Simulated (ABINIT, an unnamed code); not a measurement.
# CuI (Marshite): Bethe-Salpeter spectra with ABINIT, part 2 of 4

Aim: the absorption spectrum of CuI (Marshite) with electron-hole interaction, and what each part of the kernel does.

ABINIT 10.8.3 and the unnamed code; PBE and many-body steps on it, plane waves. Known limits of the many-body steps: not at the basis limit; d shell near the gap, gap tends to lie low; no spin-orbit coupling; bindings not settled in the k mesh.

So far. Step 4 (Self-energy, 4×4×4 mesh, 231 bands, screening to 209.5 …): The gap on the mesh goes from 1.09 eV to 1.57 eV, a correction of +0.48 eV. Step 5 (Excitons): The lowest state lies at 1.304 eV, 0.269 eV under the direct gap.

The database entry behind the starting cell differs from later determinations by our own check (about 0.15 % long (mineral sample)), so it need not match the best structure at ambient conditions.

In doubt: a PseudoDojo file used here is known to give poor structures and forces (steps 6, 7, 8), which bears on pressures, cells, forces and phonons.

### Step 6. Triplet (no exchange term)

Level of this step: Bethe-Salpeter equation on PBE with a scissors shift, plane waves, norm-conserving pseudopotentials (ABINIT).

File run.abi:

```
acell 3*1.0 Angstrom
rprim 
  0.000000000000 3.031500000000 3.031500000000
  3.031500000000 -0.000000000000 3.031500000000
  3.031500000000 3.031500000000 0.000000000000
ntypat 2
znucl 29 53
natom 2
typat 1 2
xred 
  0.250000000000 0.250000000000 0.250000000000
  0.000000000000 0.000000000000 0.000000000000
pp_dirpath "pseudos"
pseudos "Cu.upf, I.upf"
ecut 42
ngkpt 4 4 4
nshiftk 1
shiftk 0 0 0
kptopt 1
chksymbreak 0
istwfk *1
occopt 1
irdwfk 1
optdriver 99
bs_calctype 1
mbpt_sciss 0.480 eV
bs_loband 9
nband 15
bs_exchange_term 0
bs_coulomb_term 11
bs_coupling 0
bs_algorithm 1
bs_freq_mesh 0 6 0.05 eV
zcut 0.15 eV
ecuteps 4
ecutwfn 21
inclvkb 2
irdscr 1
indata_prefix "in"
outdata_prefix "out"
tmpdata_prefix "tmp"
```

Started as:

```bash
> OMP_NUM_THREADS=1 mpirun -n 8 abinit run.abi > log
```

Numbers of over 12 decimals in the logs are rounded to 6 here.

What it wrote:

```text
.Version 10.8.3 of ABINIT. v10.8.2 released Aug 2026.

 Symmetries : space group F-4 3 m (#216); Bravais cF (face-center cubic)
[... echo of the input left out ...]
== DATASET  1 ==================================================================
-   mpi_nproc: 8, omp_nthreads: 1 (-1 if OMP is not activated)

--- !DatasetInfo
iteration_state: {dtset: 1, }
dimensions: {natom: 2, nkpt: 8, mband: 15, nsppol: 1, nspinor: 1, nspden: 1, mpw: 1759, }
cutoff_energies: {ecut:  21.0, pawecutdg:  -1.0, }
electrons: {nelect:   2.60000000E+01, charge:   0.00000000E+00, occopt:   1.00000000E+00, tsmear:   1.00000000E-02, }

 Exciton: Calculation of dielectric properties by solving the Bethe-Salpeter equation
 in frequency domain and reciprocal space on a transitions basis set.
 Based on a program developed by L. Reining, V. Olevano, F. Sottile,
 S. Albrecht, and G. Onida. Incorporated in ABINIT by M. Giantomassi.

.Using double precision arithmetic ; gwpc =  8

[... cell and pseudopotentials left out ...]
--------------------------------------------------------------------------------

 ==== K-mesh for the wavefunctions ====
 Number of points in the irreducible wedge :     8
[... list of points left out ...]
 Together with 24 symmetry operations and time-reversal symmetry
 yields    64 points in the full Brillouin Zone.

 ==== Q-mesh for the screening function ====
 Number of points in the irreducible wedge :     8
[... list of points left out ...]
 Together with 24 symmetry operations and time-reversal symmetry
 yields    64 points in the full Brillouin Zone.

 vcoul_init : cutoff-mode = AUXILIARY_FUNCTION
 q-points for optical limit:   1
     1)      0.000010    0.000020    0.000030
 setmesh: FFT mesh size selected  =    24x   24x   24
[...]
q = (  0.911752  0.911752  0.000000) [r.l.u.]
 Number of electrons calculated from density =   25.9001; Expected =   26.0000
 average of density, n =  0.068881
 r_s =    1.5133
 omega_plasma =   25.3167 [eV]

. Writing resonant excitonic Hamiltonian on file out_BSR; file size=   0.00 [Gb].
 Direct diagonalization of the resonant excitonic Hamiltonian, Matrix size= 640
. Using LAPACK sequential version.
 Excitonic eigenvalues in eV up to n=   32
   1.29207   1.29296   1.29333   2.61898   2.63561   2.63615   2.78469   2.78509
   2.80888   2.81628   2.81662   2.83322   2.83338   2.83877   2.83903   2.83937
   2.84741   2.84758   2.84779   3.03725   3.03732   3.04407   3.04448   3.04996
   3.05952   3.05969   3.06374   3.11748   3.11754   3.57674   3.57923   3.60058

 First excitonic eigenvalue=    1.29 [eV]
 Last  excitonic eigenvalue=    7.54 [eV]

 GW  direct gap       1.57  0.00 [eV]
 EXC direct gap       1.29  0.00 [eV]
 EXC binding energy   0.28  0.00 [eV]

 Excitonic eigenvalues up to the GW energy gap [eV]
  1 (  1.29  0.00)
  2 (  1.29  0.00)
  3 (  1.29  0.00)

 Macroscopic dielectric function:
 omega [eV] <KS_RPA_nlf>  <GW_RPA_nlf>  <BSE>
   0.0000   8.0862   0.0000   6.6560   0.0000   8.0622   0.0000
   0.0500   8.0932   0.0453   6.6587   0.0171   8.0678   0.0354
   0.1000   8.1145   0.0917   6.6670   0.0343   8.0847   0.0714
[...]
0.4000   8.5856   0.4619   6.8414   0.1521   8.4500   0.3356
   0.4500   8.7371   0.5580   6.8940   0.1764   8.5638   0.3964

 Writing KS-RPA macroscopic dielectric function without local fields to file: out_RPA_NLF_MDF
 Writing GW-RPA macroscopic dielectric function without local fields to file: out_GW_NLF_MDF
 Writing EXC Macroscopic dielectric function to file: out_EXC_MDF

== END DATASET(S) ==============================================================
================================================================================

 -outvars: echo values of variables after computation  --------
           etotal      0.0000000000E+00
            nband          15
             nkpt           8
          spgroup         216
 [... the other variables as echoed above ...]

 Calculation completed.
```

The lowest triplet lies at 1.292 eV; without spin-orbit coupling triplets are dark, so no spectrum is read.

### Step 7. Beyond Tamm-Dancoff

run.abi, as its differences from that of step 6:

```diff
@@ -28,5 +28,5 @@
 nband 15
-bs_exchange_term 0
+bs_exchange_term 1
 bs_coulomb_term 11
-bs_coupling 0
+bs_coupling 1
 bs_algorithm 1
```

What it wrote:

```text
.Version 10.8.3 of ABINIT. v10.8.2 released Aug 2026.

 Symmetries : space group F-4 3 m (#216); Bravais cF (face-center cubic)
[... echo of the input left out ...]
== DATASET  1 ==================================================================
-   mpi_nproc: 8, omp_nthreads: 1 (-1 if OMP is not activated)

--- !DatasetInfo
iteration_state: {dtset: 1, }
dimensions: {natom: 2, nkpt: 8, mband: 15, nsppol: 1, nspinor: 1, nspden: 1, mpw: 1759, }
cutoff_energies: {ecut:  21.0, pawecutdg:  -1.0, }
electrons: {nelect:   2.60000000E+01, charge:   0.00000000E+00, occopt:   1.00000000E+00, tsmear:   1.00000000E-02, }

 Exciton: Calculation of dielectric properties by solving the Bethe-Salpeter equation
 in frequency domain and reciprocal space on a transitions basis set.
 Based on a program developed by L. Reining, V. Olevano, F. Sottile,
 S. Albrecht, and G. Onida. Incorporated in ABINIT by M. Giantomassi.

.Using double precision arithmetic ; gwpc =  8

[... cell and pseudopotentials left out ...]
--------------------------------------------------------------------------------

 ==== K-mesh for the wavefunctions ====
 Number of points in the irreducible wedge :     8
[... list of points left out ...]
 Together with 24 symmetry operations and time-reversal symmetry
 yields    64 points in the full Brillouin Zone.

 ==== Q-mesh for the screening function ====
 Number of points in the irreducible wedge :     8
[... list of points left out ...]
 Together with 24 symmetry operations and time-reversal symmetry
 yields    64 points in the full Brillouin Zone.

 vcoul_init : cutoff-mode = AUXILIARY_FUNCTION
 q-points for optical limit:   1
     1)      0.000010    0.000020    0.000030
 setmesh: FFT mesh size selected  =    24x   24x   24
[...]
q = (  1.052800  0.000000  0.000000) [r.l.u.]
 q = (  0.000000  1.052800  0.000000) [r.l.u.]
 q = (  0.000000  0.000000  1.052800) [r.l.u.]
 q = (  0.000000  0.911752  0.911752) [r.l.u.]
 q = (  0.911752  0.000000  0.911752) [r.l.u.]
 q = (  0.911752  0.911752  0.000000) [r.l.u.]
 Number of electrons calculated from density =   25.9001; Expected =   26.0000
 average of density, n =  0.068881
 r_s =    1.5133
 omega_plasma =   25.3167 [eV]

. Writing resonant excitonic Hamiltonian on file out_BSR; file size=   0.00 [Gb].
. Writing coupling excitonic Hamiltonian on file out_BSC; file size=   0.00 [Gb].
. Direct diagonalization of the full excitonic Hamiltonian, Matrix size= 1280
. Using LAPACK sequential version to solve FHv = ev with H positive definite.
 First excitonic eigenvalue:    1.31 [eV].
 Last  excitonic eigenvalue:    7.67 [eV].

 GW  direct gap       1.57  0.00 [eV]
 EXC direct gap       1.31  0.00 [eV]
 EXC binding energy   0.27  0.00 [eV]

 Excitonic eigenvalues up to the GW energy gap [eV]
641 (  1.31  0.00)
642 (  1.31  0.00)
643 (  1.31  0.00)

 Macroscopic dielectric function:
 omega [eV] <KS_RPA_nlf>  <GW_RPA_nlf>  <BSE>
   0.0000   8.0862   0.0000   6.6560   0.0000   7.9258  -0.0000
   0.0500   8.0932   0.0453   6.6587   0.0171   7.9311   0.0338
   0.1000   8.1145   0.0917   6.6670   0.0343   7.9473   0.0681
[...]
0.4000   8.5856   0.4619   6.8414   0.1521   8.2960   0.3192
   0.4500   8.7371   0.5580   6.8940   0.1764   8.4044   0.3767

 Writing KS-RPA macroscopic dielectric function without local fields to file: out_RPA_NLF_MDF
 Writing GW-RPA macroscopic dielectric function without local fields to file: out_GW_NLF_MDF
 Writing EXC Macroscopic dielectric function to file: out_EXC_MDF

== END DATASET(S) ==============================================================
================================================================================

 -outvars: echo values of variables after computation  --------
           etotal      0.0000000000E+00
            nband          15
             nkpt           8
          spgroup         216
 [... the other variables as echoed above ...]

 Calculation completed.
```

Numbers from this step:

| Item | Value |
| --- | --- |
| direct gap of the transition levels | 1.573 eV |
| transitions in the window | 640 |
| lowest state | 1.31 eV |
| binding of the lowest state below the direct gap | 0.2630 eV |
| Coulomb term of one mesh cell | 0.2618 eV |

The binding is 1.0 times the screened Coulomb term of one mesh cell (0.26 eV), so it is not shown settled.

The lowest state lies at 1.310 eV, 0.263 eV under the direct gap.

Mean over the three Cartesian directions of q; broadening 0.15 eV; transition window only. Limits: finite bands, cutoff and mesh; d shell near the gap, gap tends to lie low; no spin-orbit coupling; exciton not shown settled in the k mesh. The ε₂ by photon energy; read off at these points:

```
photon energy (eV)    BSE  no electron-hole interaction  Kohn-Sham, no shift
              0.00      0                             0                    0
              0.15  0.104                        0.0518                0.140
              0.30  0.222                         0.109                0.310
              0.50  0.443                         0.203                0.674
              0.65  0.715                         0.302                 1.23
              0.80   1.20                         0.449                 2.53
              0.95   2.27                         0.692                 6.38
              1.15   7.17                          1.41                 10.6
              1.30   14.8                          2.88                 4.31
              1.45   7.85                          7.32                 2.03
              1.60   3.32                          11.8                 1.28
              1.75   1.89                          5.23                 1.03
              1.95   1.38                          1.91                 1.07
              2.10   1.46                          1.25                 1.39
              2.25   1.98                          1.04                 2.22
              2.40   3.51                          1.06                 4.60
              2.55   8.30                          1.32                 10.9
              2.70   14.2                          2.00                 10.1
              2.75   12.1                          2.43                 8.94
              2.90   5.63                          5.19                 5.73
              3.05   3.97                          11.6                 2.78
              3.20   2.41                          9.56                 1.83
              3.40   1.69                          5.19                 1.82
              3.55   2.00                          2.59                 2.06
              3.70   2.67                          1.79                 2.47
              3.85   3.51                          1.76                 4.24
              4.00   6.67                          2.05                 9.37
              4.20   10.3                          2.61                 15.5
              4.25   10.4                          3.05                 16.0
              4.35   9.76                          4.67                 12.9
              4.50   8.19                          10.4                 6.42
              4.65   5.75                          14.9                 3.48
              4.80   3.51                          14.4                 2.93
              5.00   2.97                          5.83                 2.19
              5.15   2.42                          3.32                 1.63
              5.30   1.75                          2.92                 1.37
              5.45   1.33                          2.34                 1.58
              5.65   1.47                          1.58                 3.56
              5.80   2.62                          1.37                 6.23
              5.95   4.68                          1.67                 4.79
```

### Step 8. RPA with local fields (no direct term)

run.abi, as its differences from that of step 7:

```diff
@@ -26,9 +26,9 @@
 mbpt_sciss 0.480 eV
-bs_loband 9
-nband 15
+bs_loband 6
+nband 17
 bs_exchange_term 1
-bs_coulomb_term 11
-bs_coupling 1
-bs_algorithm 1
-bs_freq_mesh 0 6 0.05 eV
+bs_coulomb_term 0
+bs_coupling 0
+bs_algorithm 2
+bs_freq_mesh 0 8 0.05 eV
 zcut 0.15 eV
@@ -38,2 +38,4 @@
 irdscr 1
+bs_haydock_niter 300
+bs_haydock_tol -0.02 0
 indata_prefix "in"
```

What it wrote:

```text
.Version 10.8.3 of ABINIT. v10.8.2 released Aug 2026.

 Symmetries : space group F-4 3 m (#216); Bravais cF (face-center cubic)
[... echo of the input left out ...]
== DATASET  1 ==================================================================
-   mpi_nproc: 8, omp_nthreads: 1 (-1 if OMP is not activated)

--- !DatasetInfo
iteration_state: {dtset: 1, }
dimensions: {natom: 2, nkpt: 8, mband: 17, nsppol: 1, nspinor: 1, nspden: 1, mpw: 1759, }
cutoff_energies: {ecut:  21.0, pawecutdg:  -1.0, }
[...]
0.0500  10.3796   0.0461   8.7973   0.0177   3.1404   0.0112
   0.1000  10.4013   0.0932   8.8059   0.0355   3.1406   0.0224
[...]
0.4000  10.8799   0.4679   8.9862   0.1569   3.1432   0.0901
   0.4500  11.0335   0.5648   9.0406   0.1819   3.1440   0.1015

== END DATASET(S) ==============================================================
================================================================================

 -outvars: echo values of variables after computation  --------
           etotal      0.0000000000E+00
            nband          17
             nkpt           8
          spgroup         216
 [... the other variables as echoed above ...]

 Calculation completed.
```

Numbers from this step:

```
direct gap of the transition levels : 1.573 eV
transitions in the window           : 2048
```

### Step 9. Dielectric constant by perturbation theory

This step: unnamed code; DFT, PBE, linear response to an electric field, plane waves, PAW; PAW set soft_1.

The response to a uniform field gives ε∞, a yardstick for the screening that GW builds on its mesh.

File input.yaml:

```yaml
crystal:
  lattice:
    - [0.0, 3.0315, 3.0315]
    - [3.0315, 0.0, 3.0315]
    - [3.0315, 3.0315, 0.0]
  atoms:
    - { symbol: Cu, position: [0.25, 0.25, 0.25] }
    - { symbol: I, position: [0.0, 0.0, 0.0] }
kpoints:
  mp_grid: { grid: [6, 6, 6] }
hamiltonian:
  xc: pbe
  pseudopotentials: { kind: paw, paw: { folder: soft_1 } }
scf:
  occupations: { method: fixed }
dielectric: {}
```

Started as:

```bash
> dft run input.yaml --threads 8 --pin off --max-ram 14745MiB --backend cpu --events-out ev --progress --plain --runs-dir out
```

What it wrote:

```text
Engine: dft, aarch64-unknown-linux-gnu
Pseudopotentials: kind: paw
Pseudopotential: Cu, paw, valence charge 19, recommended cutoff 420 eV (normal), soft_1/Cu.paw
Pseudopotential: I, paw, valence charge 17, recommended cutoff 420 eV (normal), soft_1/I.paw
Functional definition: PBE
  parameter kappa = 0.804
  parameter beta = 0.066725
  exchange = pbe_x(kappa = kappa, mu = beta*pi^2/3)
  correlation = pbe_c(beta = beta)
[...]
site 0:
         1.09956   -0.00000    0.00000
         0.00000    1.09956    0.00000
         0.00000    0.00000    1.09956
    site 1:
        -1.09956    0.00000   -0.00000
        -0.00000   -1.09956   -0.00000
        -0.00000   -0.00000   -1.09956
  Z* charge neutrality: 7.062e-4 e pre-enforcement
  solved inside a basis spanned on kpoints, on 6×6×6 k-points, its susceptibility summed on 12×12×12: ε∞ is read to err by 1.8e-2, Z* by 2.0e-2 e (field_mesh: kpoints solves on kpoints); Z* is corrected for what the basis lacks
[key lines of the parts left out:]
SCF converged after 11 iterations
Free energy (F): -14138.477858 eV
Fermi energy:    8.139426 eV
```

The job ended after 23 s (8 threads; peak memory 0.55 GiB).

The field response gives a mean ε∞ of 6.39, which the model screening below takes as its input.

(Continued in part 3 of 4.)

[Paths, hosts, dates, memory and timing lines, banners, echoed tables and standing remarks are left out of the program output.]

[Logs are printed without paths, hosts, clocks, repeated set-up lines and the standing remarks that a program may print on its own settings, such as how far it seeks lower states.]

[Runs of the session that timed out or met a known fault of the program may be left out.]

[Hosts, paths, dates, database ids (printed as entryN), source tags and the programs' standing remarks are cut or masked in the printed files.]

[G0W0 gaps are taken among the corrected bands and points alone; a level outside them can change the order at an edge.]

[Where the unnamed code stands beside ABINIT at settings called matched, ABINIT's density can come from a denser mesh and the files from another edition; pairs whose starting gaps differed by over 0.03 eV were left out, so agreement reads better than it is.]
